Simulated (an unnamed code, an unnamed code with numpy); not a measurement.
# ThSeO: doping and the phonons, part 2 of 2

Aim: how do added electrons or holes change the phonons of ThSeO?

unnamed code; DFT LDA, scalar-relativistic, plane waves, PAW.

So far: Starting point; The cell as tabulated; Self-consistent run, charge -0.24 e/cell.

### Step 4. Phonons, charge -0.24 e/cell

Phonons follow from the second derivative of the energy, found here by linear response.

Input file input.yaml:

```yaml
crystal:
  lattice:
    - [4.038, 0.0, 0.0]
    - [0.0, 4.038, 0.0]
    - [0.0, 0.0, 7.03]
  atoms:
    - { symbol: Th, position: [0.0, 0.5, 0.1853393602] }
    - { symbol: Th, position: [0.5, 0.0, 0.8146606398] }
    - { symbol: Se, position: [0.0, 0.5, 0.6384934243] }
    - { symbol: Se, position: [0.5, 0.0, 0.3615065757] }
    - { symbol: O, position: [0.0, 0.0, 0.0] }
    - { symbol: O, position: [0.5, 0.5, 0.0] }
total_charge: -0.24
kpoints:
  mp_grid: { grid: [8, 8, 6] }
hamiltonian:
  xc: lda
scf:
  occupations: { method: fermi_dirac, width: 0.026 }
  n_extra_bands: 12
output:
  eigenvalues: true
phonons:
  method: dfpt
```

Started as:

```
> dft run input.yaml --threads 4 --pin off --max-ram 9216MiB --backend cpu --events-out ev --progress --plain --runs-dir out
```

Numbers of over 12 decimals in the logs are rounded to 6 here.

What it wrote:

```text
[...]
zone centre: on kpoints.mp_grid the ground state, and the responses unless they are solved on pairs of k-points, stand on 100 of the mesh's 384 k-points, reduced under 4 symmetry operations, with k and −k counted as one. Each operation leaves every solved displacement unchanged or reverses it
[...]
Crystal: 6 atoms, lattice volume = 114.627 Å³
Basis set: ecut = 420 eV, 2255 PW (Γ), exchange–correlation on 60×60×96 points (8 copies of the dense FFT grid, shifted against one another)
Bands: 47, of which v1, the nominal top of the filled ones, is band 34 counted from 1 (33 counted from 0)
Symmetry: 16 space group operations
k-points: 100 of 384 (irreducible under 4 space group operations, time reversal used)
[...]
SCF iter   1: F=—  HF=-37631.424438 eV  |F-HF|=—  |Δ(HF+E_count)|=         —  Δρ=1.86e-2  dr2=4.31e-1  ethr=1.77e-3  ⟨swp⟩=5.8  Hψ=17540  notcnv=0  defer=1
[...]
SCF iter  13: F=-37631.316166 eV  HF=-37631.316166 eV  |F-HF|=7.28e-12  |Δ(HF+E_count)|=    0.00e0  Δρ=6.10e-8  dr2=3.71e-12  ethr=1.00e-12  ⟨swp⟩=4.8  Hψ=17956  notcnv=0
SCF 1 converged in 13 iterations: F = -37631.316166 eV  dr2 = 3.71e-12
[...]
DFPT response loops at Γ: preconditioner auto → Kerker (q_TF=auto, 2.502 Å⁻¹) (partly filled bands, converged f_vac=0.000); β = 1.00, the filter's whole step (`scf.mixing.beta` (0.50) is not read by the response loops under this deck's `scf.mixing.preconditioner`; to damp them name `kerker` or `kerker_dos`, under which they read `scf.mixing.beta`, and type it under 1.00, their step now; both keys bind the ground state too); Broyden in place of MSR1
SCF converged after 13 iterations
Free energy (F): -37631.316166 eV
[...]
Internal energy: -37631.314899 eV  (E = F + TS)
E sigma→0 (E₀):  -37631.315532 eV
Entropy (-TS):   -0.001267 eV (-0.211 meV/atom)
Fermi energy:    14.615180 eV
[...]
--- Band table (eV; the first three rows and the last of 100) ---
  k-point 0: bands = [... 30 lower, 11.0330, 12.7315, 13.0070, 13.0070, 13.7767, 14.9418, 15.2816, 15.5751, ... 9 higher]
  k-point 1: bands = [... 30 lower, 11.1191, 12.4564, 12.9050, 12.9050, 13.8547, 14.8675, 15.2829, 15.6396, ... 9 higher]
  k-point 2: bands = [... 30 lower, 11.3170, 11.8740, 12.6751, 12.6751, 14.0678, 14.6605, 15.2857, 15.7567, ... 9 higher]
  k-point 99: bands = [... 30 lower, 11.4272, 11.4272, 11.6756, 11.6756, 15.4827, 15.4827, 15.6576, 15.6576, ... 9 higher]
--- Phonons (Γ-DFPT): 6 representative perturbations + reference, on 100 of 384 k-points (Σ response iterations 20) ---
  k mesh reduced under 4 symmetry operations, with k and −k counted as one. Each operation leaves every solved displacement unchanged or reverses it
  ASR residual: 9.013e-5 → 0.000e0 eV/Å²; symmetrization residual: 1.749e-5 eV/Å²
  ASR residual per site (eV/Å²): 1.83e-5 1.83e-5 7.35e-6 7.35e-6 9.01e-5 9.01e-5
  Γ frequencies (cm⁻¹): 0.00 0.00 0.00 87.74 87.74 118.21 123.01 123.01 137.92 153.15 153.15 171.94 276.62 276.62 332.39 384.47 405.73 405.73
  non-analytic LO–TO correction: not included (Born effective charges unavailable; polar crystals: no LO–TO splitting at Γ)
```

The job ended after 83 s (4 threads of Intel Xeon Platinum 8223CL at 3.00GHz (Skylake/Cascade Lake), shared host; peak memory 2.1 GiB; 5.1 min of CPU time).

Numbers from this step:

| Quantity | Value |
| --- | --- |
| point group | 4/mmm |

### Step 5. Ground state, charge -0.06 e/cell

Changes to input.yaml since step 4:

```diff
@@ -12,3 +12,3 @@
     - { symbol: O, position: [0.5, 0.5, 0.0] }
-total_charge: -0.24
+total_charge: -0.06
 kpoints:
@@ -21,4 +21,5 @@
 output:
+  forces: true
+  stress: true
   eigenvalues: true
-phonons:
-  method: dfpt
+  populations: true
```

What it wrote:

```text
[...]
Crystal: 6 atoms, lattice volume = 114.627 Å³
Basis set: ecut = 420 eV, 2255 PW (Γ)
Bands: 47, of which v1, the nominal top of the filled ones, is band 34 counted from 1 (33 counted from 0)
Symmetry: 16 space group operations
[...]
k-points: 60 of 384
[...]
k-point 2: bands = [... 30 lower, 11.3340, 11.9058, 12.6832, 12.6832, 14.0422, 14.6230, 15.2663, 15.7400, ... 9 higher]
  k-point 59: bands = [... 30 lower, 11.4568, 11.4568, 11.6850, 11.6850, 15.4355, 15.4355, 15.6182, 15.6182, ... 9 higher]
--- Löwdin populations: 6 sites ---
  site symbol       q [e]
     0     Th     11.2493
     1     Th     11.2493
     2     Se     16.2582
     3     Se     16.2582
     4      O      6.4560
     5      O      6.4560
  spilling = 0.001957 (of n_electrons = 68.060000)
[key lines of the parts left out:]
SCF converged after 7 iterations
Free energy (F): -37633.907044 eV
Fermi energy:    14.146693 eV
P = ⅓ Tr σ = -6.1375 GPa (-61.375 kbar)
```

Run time: 5.5 s. Hardware: 4 threads; peak memory 0.66 GiB; 19 s of CPU time.

### Step 6. Phonons, charge -0.06 e/cell

Changes to input.yaml since step 5:

```diff
@@ -21,5 +21,4 @@
 output:
-  forces: true
-  stress: true
   eigenvalues: true
-  populations: true
+phonons:
+  method: dfpt
```

What it wrote:

```text
[...]
Crystal: 6 atoms, lattice volume = 114.627 Å³
Basis set: ecut = 420 eV, 2255 PW (Γ), exchange–correlation on 60×60×96 points (8 copies of the dense FFT grid, shifted against one another)
Bands: 47, of which v1, the nominal top of the filled ones, is band 34 counted from 1 (33 counted from 0)
Symmetry: 16 space group operations
k-points: 100 of 384 (irreducible under 4 space group operations, time reversal used)
[...]
k-point 2: bands = [... 30 lower, 11.3340, 11.9058, 12.6833, 12.6833, 14.0422, 14.6230, 15.2663, 15.7400, ... 9 higher]
  k-point 99: bands = [... 30 lower, 11.4568, 11.4568, 11.6850, 11.6850, 15.4355, 15.4355, 15.6182, 15.6182, ... 9 higher]
[...]
ASR residual: 3.652e-5 → 0.000e0 eV/Å²; symmetrization residual: 2.287e-5 eV/Å²
  ASR residual per site (eV/Å²): 1.77e-5 1.77e-5 3.65e-5 3.65e-5 1.86e-5 1.86e-5
[...]
[key lines of the parts left out:]
SCF converged after 10 iterations
Free energy (F): -37633.907046 eV
Fermi energy:    14.146692 eV
```

Wall time 80 s (4 threads); peak memory 2.1 GiB.

### Step 7. Ground state, charge 0 e/cell

Changes to input.yaml since step 6:

```diff
@@ -12,3 +12,2 @@
     - { symbol: O, position: [0.5, 0.5, 0.0] }
-total_charge: -0.06
 kpoints:
@@ -21,4 +20,5 @@
 output:
+  forces: true
+  stress: true
   eigenvalues: true
-phonons:
-  method: dfpt
+  populations: true
```

What it wrote:

```text
[...]
Crystal: 6 atoms, lattice volume = 114.627 Å³
Basis set: ecut = 420 eV, 2255 PW (Γ)
Bands: 46, of which v1, the nominal top of the filled ones, is band 34 counted from 1 (33 counted from 0)
Symmetry: 16 space group operations
[...]
k-points: 60 of 384
[...]
k-point 2: bands = [... 30 lower, 11.3395, 11.9168, 12.6860, 12.6860, 14.0349, 14.6129, 15.2647, 15.7378, ... 8 higher]
  k-point 59: bands = [... 30 lower, 11.4675, 11.4675, 11.6880, 11.6880, 15.4250, 15.4250, 15.6100, 15.6100, ... 8 higher]
--- Löwdin populations: 6 sites ---
  site symbol       q [e]
     0     Th     11.2273
     1     Th     11.2273
     2     Se     16.2548
     3     Se     16.2548
     4      O      6.4532
     5      O      6.4532
  spilling = 0.001905 (of n_electrons = 68.000000)
[key lines of the parts left out:]
SCF converged after 7 iterations
Free energy (F): -37634.747507 eV
Fermi energy:    13.394543 eV
P = ⅓ Tr σ = -5.7376 GPa (-57.376 kbar)
```

Elapsed: 5.3 s, on 4 threads; peak memory 0.65 GiB; 19 s of CPU time.

At this level the gap is 0.73 eV on the k-mesh of the self-consistent run, which can miss the band edges.

### Step 8. Phonons, charge 0 e/cell

Changes to input.yaml since step 7:

```diff
@@ -20,5 +20,4 @@
 output:
-  forces: true
-  stress: true
   eigenvalues: true
-  populations: true
+phonons:
+  method: dfpt
```

What it wrote:

```text
[...]
Crystal: 6 atoms, lattice volume = 114.627 Å³
Basis set: ecut = 420 eV, 2255 PW (Γ), exchange–correlation on 60×60×96 points (8 copies of the dense FFT grid, shifted against one another)
Bands: 46, of which v1, the nominal top of the filled ones, is band 34 counted from 1 (33 counted from 0)
Symmetry: 16 space group operations
k-points: 100 of 384 (irreducible under 4 space group operations, time reversal used)
[...]
k-point 2: bands = [... 30 lower, 11.3395, 11.9168, 12.6860, 12.6860, 14.0349, 14.6129, 15.2647, 15.7378, ... 8 higher]
  k-point 99: bands = [... 30 lower, 11.4675, 11.4675, 11.6880, 11.6880, 15.4250, 15.4250, 15.6100, 15.6100, ... 8 higher]
[...]
ASR residual: 1.721e-5 → 0.000e0 eV/Å²; symmetrization residual: 2.173e-6 eV/Å²
  ASR residual per site (eV/Å²): 7.12e-6 7.12e-6 1.72e-5 1.72e-5 1.68e-5 1.68e-5
[...]
[key lines of the parts left out:]
SCF converged after 10 iterations
Free energy (F): -37634.747509 eV
Fermi energy:    13.394538 eV
```

Elapsed: 79 s, on 4 threads; peak memory 2.1 GiB.

### Step 9. Self-consistent run, charge 0.06 e/cell

Changes to input.yaml since step 8:

```diff
@@ -12,2 +12,3 @@
     - { symbol: O, position: [0.5, 0.5, 0.0] }
+total_charge: 0.06
 kpoints:
@@ -20,4 +21,5 @@
 output:
+  forces: true
+  stress: true
   eigenvalues: true
-phonons:
-  method: dfpt
+  populations: true
```

What it wrote:

```text
[...]
Crystal: 6 atoms, lattice volume = 114.627 Å³
Basis set: ecut = 420 eV, 2255 PW (Γ)
Bands: 46, of which v1, the nominal top of the filled ones, is band 34 counted from 1 (33 counted from 0)
Symmetry: 16 space group operations
[...]
k-points: 60 of 384
[...]
k-point 2: bands = [... 30 lower, 11.3297, 11.9105, 12.6728, 12.6728, 14.0403, 14.6185, 15.2777, 15.7464, ... 8 higher]
  k-point 59: bands = [... 30 lower, 11.4641, 11.4641, 11.6778, 11.6778, 15.4336, 15.4336, 15.6184, 15.6184, ... 8 higher]
--- Löwdin populations: 6 sites ---
  site symbol       q [e]
     0     Th     11.2161
     1     Th     11.2161
     2     Se     16.2397
     3     Se     16.2397
     4      O      6.4502
     5      O      6.4502
  spilling = 0.001887 (of n_electrons = 67.940000)
[key lines of the parts left out:]
SCF converged after 8 iterations
Free energy (F): -37635.519846 eV
Fermi energy:    12.754284 eV
P = ⅓ Tr σ = -5.4891 GPa (-54.891 kbar)
```

Wall time 5.8 s (4 threads); peak memory 0.66 GiB; 21 s of CPU time.

### Step 10. Phonons, charge 0.06 e/cell

Changes to input.yaml since step 9:

```diff
@@ -21,5 +21,4 @@
 output:
-  forces: true
-  stress: true
   eigenvalues: true
-  populations: true
+phonons:
+  method: dfpt
```

What it wrote:

```text
[...]
Crystal: 6 atoms, lattice volume = 114.627 Å³
Basis set: ecut = 420 eV, 2255 PW (Γ), exchange–correlation on 60×60×96 points (8 copies of the dense FFT grid, shifted against one another)
Bands: 46, of which v1, the nominal top of the filled ones, is band 34 counted from 1 (33 counted from 0)
Symmetry: 16 space group operations
k-points: 100 of 384 (irreducible under 4 space group operations, time reversal used)
[...]
k-point 2: bands = [... 30 lower, 11.3297, 11.9105, 12.6728, 12.6728, 14.0403, 14.6186, 15.2778, 15.7465, ... 8 higher]
  k-point 99: bands = [... 30 lower, 11.4641, 11.4641, 11.6778, 11.6778, 15.4337, 15.4337, 15.6185, 15.6185, ... 8 higher]
[...]
ASR residual: 3.932e-5 → 0.000e0 eV/Å²; symmetrization residual: 2.231e-6 eV/Å²
  ASR residual per site (eV/Å²): 3.93e-5 3.93e-5 3.04e-5 3.04e-5 1.17e-5 1.17e-5
[...]
[key lines of the parts left out:]
SCF converged after 11 iterations
Free energy (F): -37635.519849 eV
Fermi energy:    12.754322 eV
```

The job ended after 83 s (4 threads; peak memory 2.1 GiB; 5.1 min of CPU time).

### Step 11. Ground state, charge 0.24 e/cell

Changes to input.yaml since step 10:

```diff
@@ -12,3 +12,3 @@
     - { symbol: O, position: [0.5, 0.5, 0.0] }
-total_charge: 0.06
+total_charge: 0.24
 kpoints:
@@ -21,4 +21,5 @@
 output:
+  forces: true
+  stress: true
   eigenvalues: true
-phonons:
-  method: dfpt
+  populations: true
```

What it wrote:

```text
[...]
Crystal: 6 atoms, lattice volume = 114.627 Å³
Basis set: ecut = 420 eV, 2255 PW (Γ)
Bands: 46, of which v1, the nominal top of the filled ones, is band 34 counted from 1 (33 counted from 0)
Symmetry: 16 space group operations
[...]
k-points: 60 of 384
[...]
k-point 2: bands = [... 30 lower, 11.3041, 11.8889, 12.6379, 12.6379, 14.0575, 14.6358, 15.3154, 15.7709, ... 8 higher]
  k-point 59: bands = [... 30 lower, 11.4523, 11.4523, 11.6515, 11.6515, 15.4590, 15.4590, 15.6422, 15.6422, ... 8 higher]
--- Löwdin populations: 6 sites ---
  site symbol       q [e]
     0     Th     11.1814
     1     Th     11.1814
     2     Se     16.1952
     3     Se     16.1952
     4      O      6.4412
     5      O      6.4412
  spilling = 0.001837 (of n_electrons = 67.760000)
[key lines of the parts left out:]
SCF converged after 9 iterations
Free energy (F): -37637.798963 eV
Fermi energy:    12.583399 eV
P = ⅓ Tr σ = -4.6752 GPa (-46.752 kbar)
```

Wall time 5.9 s (4 threads); peak memory 0.66 GiB.

### Step 12. Phonons, charge 0.24 e/cell

Changes to input.yaml since step 11:

```diff
@@ -21,5 +21,4 @@
 output:
-  forces: true
-  stress: true
   eigenvalues: true
-  populations: true
+phonons:
+  method: dfpt
```

What it wrote:

```text
[...]
Crystal: 6 atoms, lattice volume = 114.627 Å³
Basis set: ecut = 420 eV, 2255 PW (Γ), exchange–correlation on 60×60×96 points (8 copies of the dense FFT grid, shifted against one another)
Bands: 46, of which v1, the nominal top of the filled ones, is band 34 counted from 1 (33 counted from 0)
Symmetry: 16 space group operations
k-points: 100 of 384 (irreducible under 4 space group operations, time reversal used)
[...]
k-point 2: bands = [... 30 lower, 11.3041, 11.8889, 12.6379, 12.6379, 14.0575, 14.6358, 15.3154, 15.7709, ... 8 higher]
  k-point 99: bands = [... 30 lower, 11.4523, 11.4523, 11.6515, 11.6515, 15.4590, 15.4590, 15.6422, 15.6422, ... 8 higher]
[...]
ASR residual: 5.877e-5 → 0.000e0 eV/Å²; symmetrization residual: 2.358e-6 eV/Å²
  ASR residual per site (eV/Å²): 1.40e-5 1.40e-5 4.28e-6 4.28e-6 5.88e-5 5.88e-5
[...]
[key lines of the parts left out:]
SCF converged after 12 iterations
Free energy (F): -37637.798966 eV
Fermi energy:    12.583409 eV
```

Run time: 84 s. Hardware: 4 threads; peak memory 2.1 GiB.

### Step 13. The series

This step: DFT LDA, scalar-relativistic, plane waves, PAW (unnamed code with numpy post-processing).

At the cell of the ground state; adiabatic phonons, no LO-TO term. Series, by row:

```
cell charge x on a uniform background (positive: holes) (e/cell)  carriers (cm^-3)  pressure change (GPa)  gap between the band sets (eV)  Fermi level - valence top (eV)  largest force component (eV/Å)  highest Γ mode (cm⁻¹)  lowest optical Γ mode (cm⁻¹)  lowest mode off Γ (cm⁻¹)
                                                           -0.24           2.09e21                 -1.426                          0.7697                           1.608                          0.2817                  405.7                          87.7                         -
                                                           -0.06           5.23e20                   -0.4                          0.7365                           1.127                          0.0792                  420.2                          87.9                         -
                                                               0                 0                      0                          0.7263                               -                         1.00e-4                  431.4                          87.9                         -
                                                            0.06           5.23e20                  0.249                          0.7452                         -0.2552                          0.0446                  428.9                          88.1                         -
                                                            0.24           2.09e21                  1.062                           0.798                         -0.3899                          0.1672                  422.7                            88                         -
```

Frequency against cell charge x on a uniform background (positive: holes):

```
cell charge x on a uniform background (positive: holes) (e/cell)  highest Γ mode (cm⁻¹)  lowest optical Γ mode (cm⁻¹)
                                                          -0.240                    406                          87.7
                                                          -0.060                    420                          87.9
                                                           0.000                    431                          87.9
                                                           0.060                    429                          88.1
                                                           0.240                    423                            88
```

### Step 14. What came out

```json
{
 "cell charge x on a uniform background (positive: holes) (e/cell), first and last": "-0.24 and 0.24",
 "pressure change (GPa), first and last": "-1.426 and 1.062",
 "gap between the band sets (eV), first and last": "0.7697 and 0.798",
 "Fermi level - valence top (eV), first and last": "1.608 and -0.3899",
 "largest force component (eV/Å), first and last": "0.2817 and 0.1672",
 "highest Γ mode (cm⁻¹), first and last": "405.7 and 422.7",
 "lowest optical Γ mode (cm⁻¹), first and last": "87.7 and 88"
}
```

In words: With electrons at 2.1e21 cm⁻³ the highest zone-centre frequency falls by 6.0 %. With holes at 2.1e21 cm⁻³ the highest zone-centre frequency falls by 2.0 %. The highest zone-centre frequency goes from 431 to 423 cm⁻¹ at the last point. Frequencies are ranked by size, not followed by pattern, so where modes cross a single mode can soften far more than these figures show. In the members of the series only the zone centre was solved for the phonons. The ions stay at the places of the neutral crystal. The added charge is neutralised by a uniform background, so no dopant atoms are present, and the pressure of such a cell depends on that convention. Spin–orbit coupling is left out, which can shift and split bands of the heavier elements.

[Launcher and loader lines and one remark on files are left out of these logs.]

[Logs are printed without paths, hosts, clocks, repeated set-up lines and the standing remarks that a program may print on its own settings, such as how far it seeks lower states.]

[Hosts, paths, dates, database ids (printed as entryN), source tags and the programs' standing remarks are cut or masked in the printed files.]
